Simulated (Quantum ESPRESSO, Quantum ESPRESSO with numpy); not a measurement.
# Calculated records

```xyz
3
Lattice="0.000 2.734 2.734 2.734 0.000 2.734 2.734 2.734 0.000" Properties=species:S:1:pos:R:3 pbc="T T T" subject="CeO2: polar coupling, polarons and model mobilities" method="DFT PBE, scalar-relativistic, plane waves, SSSP efficiency pseudopotentials" program="Quantum ESPRESSO 7.5 and Quantum ESPRESSO with numpy post-processing" settings_of_one_run="cutoff 60 Ry, 8×8×8 k-mesh, fixed occupations, acoustic sum rule “simple”, q direction (1, 0, 0)" notes="The continuum model cannot tell whether a carrier traps itself on a few atoms, as holes do in many halides and oxides. These are closed-form models on parabolic, isotropic bands, good for trends. They leave out intervalley, optical deformation and piezoelectric scattering, so where polar coupling is weak the mobilities can be several times too high, for holes up to ten times. Semilocal functionals usually give gaps that are too small, and light masses that are too light along with them. Spin–orbit coupling is left out, which can shift and split bands of the heavier elements." electron_polaron="α = 3.3, binding 219 meV, Hellwarth mobility (polar modes) 1.84 cm²/Vs at 300 K" hole_polaron="α = 1.67, binding 108 meV, Hellwarth mobility (polar modes) 13.7 cm²/Vs at 300 K" hole_hydrogenic_level="20.2 meV, effective-mass donor or acceptor, conductivity mass and static constant" hole_bohr_radius="11.5 Å"
Ce    0.000    0.000    0.000
O     1.367    1.367    1.367
O     4.102    4.102    4.102
```

Wall times in the study that this comes from, which may hold more runs than are used here (PBE, CeO2, 3 atoms, cutoff 60 Ry), on shared hosts:

| program | run | k-mesh | dense mesh | hardware | runs | wall time |
| --- | --- | --- | --- | --- | --- | --- |
| Quantum ESPRESSO's pw.x | SCF | 6×6×6 | – | 4 MPI ranks of Intel Xeon Platinum 8488C (Sapphire Rapids) | 5 | 33 to 51 s each |
| Quantum ESPRESSO's pw.x | cell relaxation | 8×8×8 | – | 4 MPI ranks of Intel Xeon Platinum 8488C (Sapphire Rapids) | 1 | 4.4 min |
| Quantum ESPRESSO's pw.x | SCF | 8×8×8 | – | 4 MPI ranks of Intel Xeon Platinum 8488C (Sapphire Rapids) | 1 | 62 s |
| Quantum ESPRESSO's pw.x | states at fixed density | 18×18×18 | 18×18×18 | 4 MPI ranks of Intel Xeon Platinum 8488C (Sapphire Rapids) | 1 | 24 s |
| Quantum ESPRESSO's pw.x | bands at fixed density | – | – | 4 MPI ranks of Intel Xeon Platinum 8488C (Sapphire Rapids) | 10 | 4.3 to 20 s each |
| Quantum ESPRESSO's pw.x | relaxation of atoms | 6×6×6 | – | 4 MPI ranks of Intel Xeon Platinum 8488C (Sapphire Rapids) | 2 | 97 s to 1.7 min each |
| Quantum ESPRESSO's ph.x | phonons by linear response | 8×8×8 | – | 4 MPI ranks of Intel Xeon Platinum 8488C (Sapphire Rapids) | 1 | 4.2 min |
| Quantum ESPRESSO's dynmat.x | zone-centre modes, IR and Raman | 8×8×8 | – | 1 thread of Intel Xeon Platinum 8488C (Sapphire Rapids) | 2 | 0.63 to 0.65 s each |

Each time is that of one step. Some steps read the files of earlier runs, which need not all be listed here.

[Launcher and loader lines and one remark on files are left out of these logs.]

[Logs are printed without paths, hosts, clocks, repeated set-up lines and the standing remarks that a program may print on its own settings, such as how far it seeks lower states.]

[Hosts, paths, dates, database ids (printed as entryN), source tags and the programs' standing remarks are cut or masked in the printed files.]
